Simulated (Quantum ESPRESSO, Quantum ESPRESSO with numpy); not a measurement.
Computed results, one entry a study.

```json
{"subject": "Carriers in KCl (Sylvite)", "lattice_ang": [[0.0, 3.1465, 3.1465], [3.1465, 0.0, 3.1465], [3.1465, 3.1465, 0.0]], "atoms": [["K", 0.0, 0.0, 0.0], ["Cl", 0.5, 0.5, 0.5]], "method": "DFT PBEsol, scalar-relativistic, plane waves, PseudoDojo norm-conserving pseudopotentials", "program": "Quantum ESPRESSO 7.5 and Quantum ESPRESSO with numpy post-processing", "settings_of_one_run": "cutoff 74 Ry, 6×6×6 k-mesh, fixed occupations, 16 bands", "cost": "4 runs, 77 s in all on 4 MPI ranks of AMD EPYC 7R32 (Zen 2), shared host (the runs of this entry)", "notes": "Semilocal functionals usually give gaps that are too small, and light masses that are too light along with them. Without spin–orbit coupling the valence top is threefold; the coupling would split off one band and change the heavy-hole masses.", "results": {"gap": "5.027 eV, direct", "valence_band_maximum": "Γ", "conduction_band_minimum": "Γ", "electron_masses_m": "0.439, 0.439, 0.439", "hole_masses_along_100_from_the_top_branch_down_m": "4.99, 4.99, 0.692", "hole_masses_along_111_from_the_top_branch_down_m": "3.22, 3.22, 0.816", "seebeck_coefficient_at_300_k_n_type_1e19_cm_minus3_x_y_z": "-200, -200, -200 µV/K", "seebeck_coefficient_at_300_k_p_type_1e19_cm_minus3_x_y_z": "545, 545, 545 µV/K"}}
```

[Launcher and loader lines and one remark on files are left out of these logs.]

[Logs are printed without paths, hosts, clocks, repeated set-up lines and the standing remarks that a program may print on its own settings, such as how far it seeks lower states.]

[Hosts, paths, dates, database ids (printed as entryN), source tags and the programs' standing remarks are cut or masked in the printed files.]
